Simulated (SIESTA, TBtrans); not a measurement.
## Green-function transport: 1,2-ethanediamine between adatoms on two Au(111) faces, 3 x 3 cell, first of a series

The experiment to be met: break-junction conductances of alkanediamines with 2 to 8 carbon atoms on gold decay with β = 0.91 ± 0.03 per methylene group (Single-molecule circuits with well-defined molecular conductance (2006), arXiv cond-mat/0603281). Aim: the trend of the conductance over a series that starts from 1,2-ethanediamine between adatoms on two Au(111) faces, 3 x 3 cell. The current runs along the third cell vector; the first and last atoms are layers of the leads.

Method: PBE, numerical atomic orbitals (DZP, SZP on the leads), PseudoDojo norm-conserving files converted to PSML; Green functions with half-infinite leads, in the first sound run; inputs show where later runs differ, in SIESTA 5.4.2 and TBtrans 5.4.2.

Report form: the programs' logs are mostly left out.

### 1. The structure

The cell holds 86 atoms: 74 Au, 8 H, 2 N and 2 C. Its edges and angles: a = 8.846 Å, b = 8.846 Å, c = 27.072 Å, α = 90.0°, β = 90.0°, γ = 60.0°. Regions: left electrode layer, 27 atoms (27 Au); scattering region, 32 atoms (20 Au, 8 H, 2 N and 2 C); right electrode layer, 27 atoms (27 Au). The structure's axis is c.

### 2. The electrode

First the electrode alone: a periodic run of one principal layer, saved for the self-energies. Its Fermi level is the reference for all that follows.

Input file ELEC.fdf:

```
SystemLabel ELEC
NumberOfAtoms 27
NumberOfSpecies 4
%block ChemicalSpeciesLabel
  1 79 Au
  2 1 H
  3 7 N
  4 6 C
%endblock ChemicalSpeciesLabel
LatticeConstant 1.0 Ang
%block LatticeVectors
  8.845906 0.000000 0.000000
  4.422953 7.660779 0.000000
  0.000000 0.000000 7.222652
%endblock LatticeVectors
AtomicCoordinatesFormat Ang
%block AtomicCoordinatesAndAtomicSpecies
  0.000000 0.000000 1.203775 1
  1.474318 2.553593 1.203775 1
  2.948635 5.107186 1.203775 1
  2.948635 0.000000 1.203775 1
  4.422953 2.553593 1.203775 1
  5.897271 5.107186 1.203775 1
  5.897271 0.000000 1.203775 1
  7.371588 2.553593 1.203775 1
  8.845906 5.107186 1.203775 1
  1.474318 0.851198 3.611326 1
  2.948635 3.404791 3.611326 1
  4.422953 5.958384 3.611326 1
  4.422953 0.851198 3.611326 1
  5.897271 3.404791 3.611326 1
  7.371588 5.958384 3.611326 1
  7.371588 0.851198 3.611326 1
  8.845906 3.404791 3.611326 1
  10.320223 5.958384 3.611326 1
  2.948635 1.702395 6.018877 1
  4.422953 4.255988 6.018877 1
  5.897271 6.809581 6.018877 1
  5.897271 1.702395 6.018877 1
  7.371588 4.255988 6.018877 1
  8.845906 6.809581 6.018877 1
  8.845906 1.702395 6.018877 1
  10.320223 4.255988 6.018877 1
  11.794541 6.809581 6.018877 1
%endblock AtomicCoordinatesAndAtomicSpecies
XC.Functional GGA
XC.Authors PBE
PAO.BasisSize DZP
PAO.EnergyShift 0.01 Ry
PAO.SplitNorm 0.15
Mesh.Cutoff 300 Ry
ElectronicTemperature 300 K
Spin non-polarized
MaxSCFIterations 200
SCF.MustConverge true
SCF.DM.Tolerance 0.0001
SCF.H.Tolerance 0.001 eV
SCF.Mixer.Method Pulay
SCF.Mixer.Weight 0.05
SCF.Mixer.History 10
WriteMullikenPop 1
%block PAO.BasisSizes
  Au SZP
%endblock PAO.BasisSizes
%block kgrid.MonkhorstPack
  4 0 0 0.0
  0 4 0 0.0
  0 0 14 0.0
%endblock kgrid.MonkhorstPack
Diag.ParallelOverK true
TS.HS.Save true
TS.DE.Save true
```

On the command line:

```
$ OMP_NUM_THREADS=1 mpirun -n 8 siesta ELEC.fdf > s0.lead.out
```

The job ended after 35 s (8 MPI ranks of AMD EPYC 7R43, shared host; peak memory 1.8 GiB).

This step gave:

| Quantity | Value |
| --- | --- |
| free energy | -108837.1676 eV |
| Fermi energy | -1.527 eV |
| orbitals | 351 |
| largest coupling past the next principal layer | 0 eV |

SIESTA lists orbital radii in bohr. The longest on the lead's atoms, 6.13 bohr, is 3.24 Å, so two such orbitals overlap up to 6.49 Å; the nearest atoms of layers two apart are 9.78 Å apart. The projectors of the pseudopotentials let the Hamiltonian reach a little farther than the overlap.

The open system couples each principal layer to its neighbours alone. The stored Hamiltonian has no element past the next layer.

### 3. Self-consistent junction, 0 V, 86 atoms, case carbon atoms 2

This step: PBE, numerical atomic orbitals (DZP, SZP on the leads), PseudoDojo norm-conserving files converted to PSML; periodic run of the junction (SIESTA 5.4.2).

The junction runs as a periodic cell, and its Hamiltonian is saved for the transmission.

Input file DEV.fdf:

```
SystemLabel DEV
NumberOfAtoms 86
NumberOfSpecies 4
%block ChemicalSpeciesLabel
  1 79 Au
  2 1 H
  3 7 N
  4 6 C
%endblock ChemicalSpeciesLabel
LatticeConstant 1.0 Ang
%block LatticeVectors
  8.845906 0.000000 0.000000
  4.422953 7.660779 0.000000
  0.000000 0.000000 27.072241
%endblock LatticeVectors
AtomicCoordinatesFormat Ang
%block AtomicCoordinatesAndAtomicSpecies
  0.000000 0.000000 1.203775 1
  1.474318 2.553593 1.203775 1
  2.948635 5.107186 1.203775 1
  2.948635 0.000000 1.203775 1
  4.422953 2.553593 1.203775 1
  5.897271 5.107186 1.203775 1
  5.897271 0.000000 1.203775 1
  7.371588 2.553593 1.203775 1
  8.845906 5.107186 1.203775 1
  1.474318 0.851198 3.611326 1
  2.948635 3.404791 3.611326 1
  4.422953 5.958384 3.611326 1
  4.422953 0.851198 3.611326 1
  5.897271 3.404791 3.611326 1
  7.371588 5.958384 3.611326 1
  7.371588 0.851198 3.611326 1
  8.845906 3.404791 3.611326 1
  10.320223 5.958384 3.611326 1
  2.948635 1.702395 6.018877 1
  4.422953 4.255988 6.018877 1
  5.897271 6.809581 6.018877 1
  5.897271 1.702395 6.018877 1
  7.371588 4.255988 6.018877 1
  8.845906 6.809581 6.018877 1
  8.845906 1.702395 6.018877 1
  10.320223 4.255988 6.018877 1
  11.794541 6.809581 6.018877 1
  4.422953 2.553593 8.185672 1
  3.685212 0.466269 9.055011 2
  5.313458 0.384752 9.065305 2
  4.523486 0.943488 9.384604 3
  4.506656 0.978015 10.846981 4
  6.659409 1.220060 11.032680 2
  5.753171 2.737447 11.077593 2
  3.598652 1.493500 11.179546 2
  8.882618 7.610781 11.224461 2
  5.745617 1.693350 11.410159 4
  5.767104 1.661513 12.872536 3
  5.856025 0.698011 13.191835 2
  6.599511 2.148893 13.202127 2
  4.422953 2.553593 14.071468 1
  1.474318 0.851198 16.238263 1
  2.948635 3.404791 16.238263 1
  4.422953 5.958384 16.238263 1
  4.422953 0.851198 16.238263 1
  5.897271 3.404791 16.238263 1
  7.371588 5.958384 16.238263 1
  7.371588 0.851198 16.238263 1
  8.845906 3.404791 16.238263 1
  10.320223 5.958384 16.238263 1
  2.948635 1.702395 18.645814 1
  4.422953 4.255988 18.645814 1
  5.897271 6.809581 18.645814 1
  5.897271 1.702395 18.645814 1
  7.371588 4.255988 18.645814 1
  8.845906 6.809581 18.645814 1
  8.845906 1.702395 18.645814 1
  10.320223 4.255988 18.645814 1
  11.794541 6.809581 18.645814 1
  0.000000 0.000000 21.053364 1
  1.474318 2.553593 21.053364 1
  2.948635 5.107186 21.053364 1
  2.948635 0.000000 21.053364 1
  4.422953 2.553593 21.053364 1
  5.897271 5.107186 21.053364 1
  5.897271 0.000000 21.053364 1
  7.371588 2.553593 21.053364 1
  8.845906 5.107186 21.053364 1
  1.474318 0.851198 23.460915 1
  2.948635 3.404791 23.460915 1
  4.422953 5.958384 23.460915 1
  4.422953 0.851198 23.460915 1
  5.897271 3.404791 23.460915 1
  7.371588 5.958384 23.460915 1
  7.371588 0.851198 23.460915 1
  8.845906 3.404791 23.460915 1
  10.320223 5.958384 23.460915 1
  2.948635 1.702395 25.868466 1
  4.422953 4.255988 25.868466 1
  5.897271 6.809581 25.868466 1
  5.897271 1.702395 25.868466 1
  7.371588 4.255988 25.868466 1
  8.845906 6.809581 25.868466 1
  8.845906 1.702395 25.868466 1
  10.320223 4.255988 25.868466 1
  11.794541 6.809581 25.868466 1
%endblock AtomicCoordinatesAndAtomicSpecies
XC.Functional GGA
XC.Authors PBE
PAO.BasisSize DZP
PAO.EnergyShift 0.01 Ry
PAO.SplitNorm 0.15
Mesh.Cutoff 300 Ry
ElectronicTemperature 300 K
Spin non-polarized
MaxSCFIterations 200
SCF.MustConverge true
SCF.DM.Tolerance 0.0001
SCF.H.Tolerance 0.001 eV
SCF.Mixer.Method Pulay
SCF.Mixer.Weight 0.05
SCF.Mixer.History 10
WriteMullikenPop 1
%block PAO.BasisSizes
  Au SZP
%endblock PAO.BasisSizes
%block kgrid.MonkhorstPack
  4 0 0 0.0
  0 4 0 0.0
  0 0 2 0.0
%endblock kgrid.MonkhorstPack
%block TS.Elecs
  Left
  Right
%endblock TS.Elecs
%block TS.Elec.Left
  HS ELEC.TSHS
  chemical-potential Left
  semi-inf-direction -A3
  electrode-position 1
  bulk false
  Eta 0.0001 eV
  Out-of-core true
  tbt.Out-of-core false
%endblock TS.Elec.Left
%block TS.Elec.Right
  HS ELEC.TSHS
  chemical-potential Right
  semi-inf-direction +A3
  electrode-position end -1
  bulk false
  Eta 0.0001 eV
  Out-of-core true
  tbt.Out-of-core false
%endblock TS.Elec.Right
%block TS.ChemPots
  Left
  Right
%endblock TS.ChemPots
%block TS.ChemPot.Left
  mu V/2
  contour.eq
    begin
      C-Left
      T-Left
    end
%endblock TS.ChemPot.Left
%block TS.Contour.C-Left
  part circle
  from -130.0 eV + V/2 to -10 kT + V/2
  points 40
  method g-legendre
%endblock TS.Contour.C-Left
%block TS.Contour.T-Left
  part tail
  from prev to inf
  points 10
  method g-fermi
%endblock TS.Contour.T-Left
%block TS.ChemPot.Right
  mu -V/2
  contour.eq
    begin
      C-Right
      T-Right
    end
%endblock TS.ChemPot.Right
%block TS.Contour.C-Right
  part circle
  from -130.0 eV - V/2 to -10 kT - V/2
  points 40
  method g-legendre
%endblock TS.Contour.C-Right
%block TS.Contour.T-Right
  part tail
  from prev to inf
  points 10
  method g-fermi
%endblock TS.Contour.T-Right
TS.Elecs.Neglect.Principal true
TS.Contours.Eq.Pole 2.5 eV
%block TS.Contours.nEq
  neq
%endblock TS.Contours.nEq
%block TS.Contour.nEq.neq
  part line
  from -|V|/2 - 5 kT to |V|/2 + 5 kT
  delta 0.02 eV
  method mid-rule
%endblock TS.Contour.nEq.neq
SaveElectrostaticPotential true
DM.UseSaveDM true
SolutionMethod diagon
TS.HS.Save true
```

On the command line:

```
$ OMP_NUM_THREADS=1 mpirun -n 8 siesta DEV.fdf > s0.scf0.out
```

Wall time 9.4 min (8 MPI ranks); peak memory 2.1 GiB.

Numbers from this step:

```yaml
free_energy: -299300.6889 eV
fermi_energy: -1.902 eV
orbitals: 1054
```

This run is periodic; the leads' self-energies come in only at the next step. The largest force on an atom between the electrode layers is 3.5 eV/Å, so this geometry lies far from its minimum at this level.

### 4. T(E) at 0 V, 86 atoms, case carbon atoms 2

This step: PBE, numerical atomic orbitals (DZP, SZP on the leads), PseudoDojo norm-conserving files converted to PSML; Hamiltonian of the periodic cell between leads' self-energies (TBtrans 5.4.2).

T(E) comes from the Green function of the saved Hamiltonian with both leads attached, energy by energy.

Input file TBT.fdf:

```
TS.Voltage 0 eV
TBT.HS DEV.TSHS
%block TBT.k
  4 0 0 0.0
  0 4 0 0.0
  0 0 1 0.0
%endblock TBT.k
%block TBT.Contour.line
  from -1.02 eV to 1.02 eV
  delta 0.04 eV
  method mid-rule
%endblock TBT.Contour.line
TBT.T.Bulk true
TBT.DOS.Gf true
TBT.T.Eig 3
TBT.Elecs.Eta 0.0001 eV
%include DEV.fdf
```

On the command line:

```
$ OMP_NUM_THREADS=1 mpirun -n 8 tbtrans TBT.fdf > s0.tbt0.out
```

Run time: 4.3 min. Hardware: 8 MPI ranks; peak memory 0.85 GiB.

Numbers from this step:

* transmission at the Fermi level: 0.002099
* open channels of the lead: 7.685
* conductance: 0.002144 G₀
* thermopower: -21.83 μV/K

One spin. Transmission against energy, zero at the Fermi level:

| energy (eV) | transmission |
| --- | --- |
| -1.000 | 5.0e-4 |
| -0.920 | 5.3e-4 |
| -0.880 | 5.5e-4 |
| -0.800 | 6.1e-4 |
| -0.720 | 6.7e-4 |
| -0.640 | 7.8e-4 |
| -0.600 | 9.1e-4 |
| -0.520 | 0.00151 |
| -0.440 | 0.00231 |
| -0.360 | 0.00159 |
| -0.320 | 0.00138 |
| -0.240 | 0.00134 |
| -0.160 | 0.00150 |
| -0.120 | 0.00162 |
| -0.040 | 0.00191 |
| 0.000 | 0.00210 |
| 0.040 | 0.00233 |
| 0.120 | 0.00310 |
| 0.160 | 0.00495 |
| 0.200 | 0.00903 |
| 0.240 | 0.00630 |
| 0.320 | 0.00244 |
| 0.360 | 0.00206 |
| 0.440 | 0.00201 |
| 0.520 | 0.00225 |
| 0.600 | 0.00261 |
| 0.640 | 0.00282 |
| 0.720 | 0.00331 |
| 0.800 | 0.00389 |
| 0.880 | 0.00460 |
| 0.920 | 0.00502 |
| 1.000 | 0.00599 |

At the mean Fermi level; k in fractions of b1, b2. Transmission by k:

| k1 | k2 | weight | t |
| --- | --- | --- | --- |
| -0.25 | -9.19e-18 | 0.125 | 0.003046 |
| 0 | 0 | 0.0625 | 1.24e-4 |
| 0.5 | 1.84e-17 | 0.0625 | 0.001516 |
| -0.25 | 0.25 | 0.125 | 0.001506 |
| 0 | 0.25 | 0.125 | 0.003043 |
| 0.25 | 0.25 | 0.125 | 0.003438 |
| 0.5 | 0.25 | 0.125 | 0.001671 |
| -0.25 | 0.5 | 0.125 | 0.001672 |
| 0 | 0.5 | 0.0625 | 0.001516 |
| 0.5 | 0.5 | 0.0625 | 0.001674 |

One spin. Table of open channels of the lead by energy, zero at the Fermi level:

energy (eV), open channels of the lead and a bar from the least value:
```
   -1.000       5.69 
   -0.920       5.69 
   -0.880       5.69 
   -0.800       5.69 
   -0.720       5.69 
   -0.640       5.81 ##
   -0.600       5.81 ##
   -0.520       5.81 ##
   -0.440       6.56 #############
   -0.360       6.56 #############
   -0.320       7.68 ##############################
   -0.240       7.68 ##############################
   -0.160       7.68 ##############################
   -0.120       7.68 ##############################
   -0.040       7.69 ##############################
    0.000       7.69 ##############################
    0.040       7.69 ##############################
    0.120       7.69 ##############################
    0.160       7.31 ########################
    0.240       7.31 ########################
    0.320       7.31 ########################
    0.360       7.31 ########################
    0.440       7.31 ########################
    0.520       7.31 ########################
    0.600       7.31 ########################
    0.640       7.31 ########################
    0.720       7.31 ########################
    0.800       7.31 ########################
    0.880       7.31 ########################
    0.920       7.31 ########################
    1.000       7.31 ########################
```

Table of eigenchannel transmission by energy, zero at the Fermi level:

| energy (eV) | channel 1 | channel 2 | channel 3 |
| --- | --- | --- | --- |
| -1.000 | 4.0e-4 | 8.0e-5 | 1.2e-5 |
| -0.920 | 4.2e-4 | 8.9e-5 | 1.3e-5 |
| -0.800 | 4.8e-4 | 1.1e-4 | 1.3e-5 |
| -0.720 | 5.4e-4 | 1.2e-4 | 1.3e-5 |
| -0.600 | 7.4e-4 | 1.4e-4 | 1.4e-5 |
| -0.520 | 0.00133 | 1.6e-4 | 1.5e-5 |
| -0.440 | 0.00210 | 1.8e-4 | 1.7e-5 |
| -0.320 | 0.00112 | 2.3e-4 | 2.0e-5 |
| -0.240 | 0.00104 | 2.7e-4 | 2.4e-5 |
| -0.160 | 0.00114 | 3.2e-4 | 2.9e-5 |
| -0.040 | 0.00146 | 4.0e-4 | 3.5e-5 |
| 0.000 | 0.00161 | 4.4e-4 | 3.6e-5 |
| 0.040 | 0.00181 | 4.7e-4 | 3.8e-5 |
| 0.160 | 0.00430 | 5.9e-4 | 4.4e-5 |
| 0.240 | 0.00569 | 5.4e-4 | 5.2e-5 |
| 0.320 | 0.00181 | 5.5e-4 | 5.9e-5 |
| 0.440 | 0.00127 | 6.6e-4 | 6.0e-5 |
| 0.520 | 0.00143 | 7.4e-4 | 6.0e-5 |
| 0.600 | 0.00166 | 8.6e-4 | 6.4e-5 |
| 0.720 | 0.00210 | 0.00110 | 7.9e-5 |
| 0.800 | 0.00248 | 0.00130 | 9.3e-5 |
| 0.920 | 0.00322 | 0.00165 | 1.2e-4 |
| 1.000 | 0.00389 | 0.00193 | 1.4e-4 |

The conductance is 0.00214 G0. The largest eigenchannels at the Fermi level pass 0.0016, 4.4e-4 and 3.6e-5 (means over the transverse mesh). The thermopower is negative, since T(E) rises through the Fermi level. By hand: With G0 = 2e²/h = 77.48 µS, G = 0.00214 × 77.48 µS = 0.166 µS, a resistance of 6.02 MΩ a cell. Mott's formula S = −(π²k²T/3e) d ln T/dE has the factor 7.33 µV/K × eV at 300 K; T(−0.05 eV) = 0.001870 and T(+0.05 eV) = 0.002410 give a slope of 2.53 per eV and S ≈ -18.6 µV/K, against -21.8 from the full integral.

### 5. Self-consistent junction, 0 V, 89 atoms, case carbon atoms 3

This step: PBE, numerical atomic orbitals (DZP, SZP on the leads), PseudoDojo norm-conserving files converted to PSML; periodic run of the junction (SIESTA 5.4.2).

System of this step: 1,3-propanediamine between adatoms on two Au(111) faces, 3 x 3 cell. The cell holds 89 atoms: 74 Au, 10 H, 2 N and 3 C. Its edges and angles: a = 8.846 Å, b = 8.846 Å, c = 28.930 Å, α = 90.0°, β = 90.0°, γ = 60.0°. Regions: left electrode layer, 27 atoms (27 Au); scattering region, 35 atoms (20 Au, 10 H, 2 N and 3 C); right electrode layer, 27 atoms (27 Au). The structure's axis is c.

Changed here: carbon atoms 3.

Changes to DEV.fdf since step 3:

```diff
@@ -1,3 +1,3 @@
 SystemLabel DEV
-NumberOfAtoms 86
+NumberOfAtoms 89
 NumberOfSpecies 4
@@ -13,3 +13,3 @@
   4.422953 7.660779 0.000000
-  0.000000 0.000000 27.072241
+  0.000000 0.000000 28.930435
 %endblock LatticeVectors
@@ -45,60 +45,63 @@
   4.422953 2.553593 8.185672 1
-  3.685212 0.466269 9.055011 2
-  5.313458 0.384752 9.065305 2
-  4.523486 0.943488 9.384604 3
-  4.506656 0.978015 10.846981 4
-  6.659409 1.220060 11.032680 2
-  5.753171 2.737447 11.077593 2
-  3.598652 1.493500 11.179546 2
-  8.882618 7.610781 11.224461 2
-  5.745617 1.693350 11.410159 4
-  5.767104 1.661513 12.872536 3
-  5.856025 0.698011 13.191835 2
-  6.599511 2.148893 13.202127 2
-  4.422953 2.553593 14.071468 1
-  1.474318 0.851198 16.238263 1
-  2.948635 3.404791 16.238263 1
-  4.422953 5.958384 16.238263 1
-  4.422953 0.851198 16.238263 1
-  5.897271 3.404791 16.238263 1
-  7.371588 5.958384 16.238263 1
-  7.371588 0.851198 16.238263 1
-  8.845906 3.404791 16.238263 1
-  10.320223 5.958384 16.238263 1
-  2.948635 1.702395 18.645814 1
-  4.422953 4.255988 18.645814 1
-  5.897271 6.809581 18.645814 1
-  5.897271 1.702395 18.645814 1
-  7.371588 4.255988 18.645814 1
-  8.845906 6.809581 18.645814 1
-  8.845906 1.702395 18.645814 1
-  10.320223 4.255988 18.645814 1
-  11.794541 6.809581 18.645814 1
-  0.000000 0.000000 21.053364 1
-  1.474318 2.553593 21.053364 1
-  2.948635 5.107186 21.053364 1
-  2.948635 0.000000 21.053364 1
-  4.422953 2.553593 21.053364 1
-  5.897271 5.107186 21.053364 1
-  5.897271 0.000000 21.053364 1
-  7.371588 2.553593 21.053364 1
-  8.845906 5.107186 21.053364 1
-  1.474318 0.851198 23.460915 1
-  2.948635 3.404791 23.460915 1
-  4.422953 5.958384 23.460915 1
-  4.422953 0.851198 23.460915 1
-  5.897271 3.404791 23.460915 1
-  7.371588 5.958384 23.460915 1
-  7.371588 0.851198 23.460915 1
-  8.845906 3.404791 23.460915 1
-  10.320223 5.958384 23.460915 1
-  2.948635 1.702395 25.868466 1
-  4.422953 4.255988 25.868466 1
-  5.897271 6.809581 25.868466 1
-  5.897271 1.702395 25.868466 1
-  7.371588 4.255988 25.868466 1
-  8.845906 6.809581 25.868466 1
-  8.845906 1.702395 25.868466 1
-  10.320223 4.255988 25.868466 1
-  11.794541 6.809581 25.868466 1
+  3.034520 0.758761 8.755352 2
+  4.475003 0.302288 9.367087 2
+  3.790750 1.057905 9.370249 3
+  2.501753 2.028505 10.697250 2
+  3.271125 1.249265 10.719835 4
+  2.797181 0.322206 11.060646 2
+  4.873850 2.571836 11.313912 2
+  4.396545 1.650563 11.672533 4
+  5.168758 0.870372 11.684005 2
+  3.860118 1.865156 13.087603 4
+  3.092780 2.646889 13.088225 2
+  3.390207 0.947308 13.457292 2
+  5.367440 3.107998 13.674003 2
+  5.659212 1.542349 13.998289 2
+  4.926083 2.250850 14.007347 3
+  4.422953 2.553593 15.929662 1
+  1.474318 0.851198 18.096457 1
+  2.948635 3.404791 18.096457 1
+  4.422953 5.958384 18.096457 1
+  4.422953 0.851198 18.096457 1
+  5.897271 3.404791 18.096457 1
+  7.371588 5.958384 18.096457 1
+  7.371588 0.851198 18.096457 1
+  8.845906 3.404791 18.096457 1
+  10.320223 5.958384 18.096457 1
+  2.948635 1.702395 20.504008 1
+  4.422953 4.255988 20.504008 1
+  5.897271 6.809581 20.504008 1
+  5.897271 1.702395 20.504008 1
+  7.371588 4.255988 20.504008 1
+  8.845906 6.809581 20.504008 1
+  8.845906 1.702395 20.504008 1
+  10.320223 4.255988 20.504008 1
+  11.794541 6.809581 20.504008 1
+  0.000000 0.000000 22.911559 1
+  1.474318 2.553593 22.911559 1
+  2.948635 5.107186 22.911559 1
+  2.948635 0.000000 22.911559 1
+  4.422953 2.553593 22.911559 1
+  5.897271 5.107186 22.911559 1
+  5.897271 0.000000 22.911559 1
+  7.371588 2.553593 22.911559 1
+  8.845906 5.107186 22.911559 1
+  1.474318 0.851198 25.319109 1
+  2.948635 3.404791 25.319109 1
+  4.422953 5.958384 25.319109 1
+  4.422953 0.851198 25.319109 1
+  5.897271 3.404791 25.319109 1
+  7.371588 5.958384 25.319109 1
+  7.371588 0.851198 25.319109 1
+  8.845906 3.404791 25.319109 1
+  10.320223 5.958384 25.319109 1
+  2.948635 1.702395 27.726660 1
+  4.422953 4.255988 27.726660 1
+  5.897271 6.809581 27.726660 1
+  5.897271 1.702395 27.726660 1
+  7.371588 4.255988 27.726660 1
+  8.845906 6.809581 27.726660 1
+  8.845906 1.702395 27.726660 1
+  10.320223 4.255988 27.726660 1
+  11.794541 6.809581 27.726660 1
 %endblock AtomicCoordinatesAndAtomicSpecies
```

On the command line:

```
$ OMP_NUM_THREADS=1 mpirun -n 8 siesta DEV.fdf > s1.scf0.out
```

Wall time 13 min (8 MPI ranks); peak memory 2.2 GiB.

The largest force on an atom between the electrode layers is 3.6 eV/Å, so this geometry lies far from its minimum at this level.

[end of part 1 of 2]

[Logs are printed without paths, hosts, clocks, repeated set-up lines and the standing remarks that a program may print on its own settings, such as how far it seeks lower states.]

[Hosts, paths, dates, database ids (printed as entryN), source tags and the programs' standing remarks are cut or masked in the printed files.]
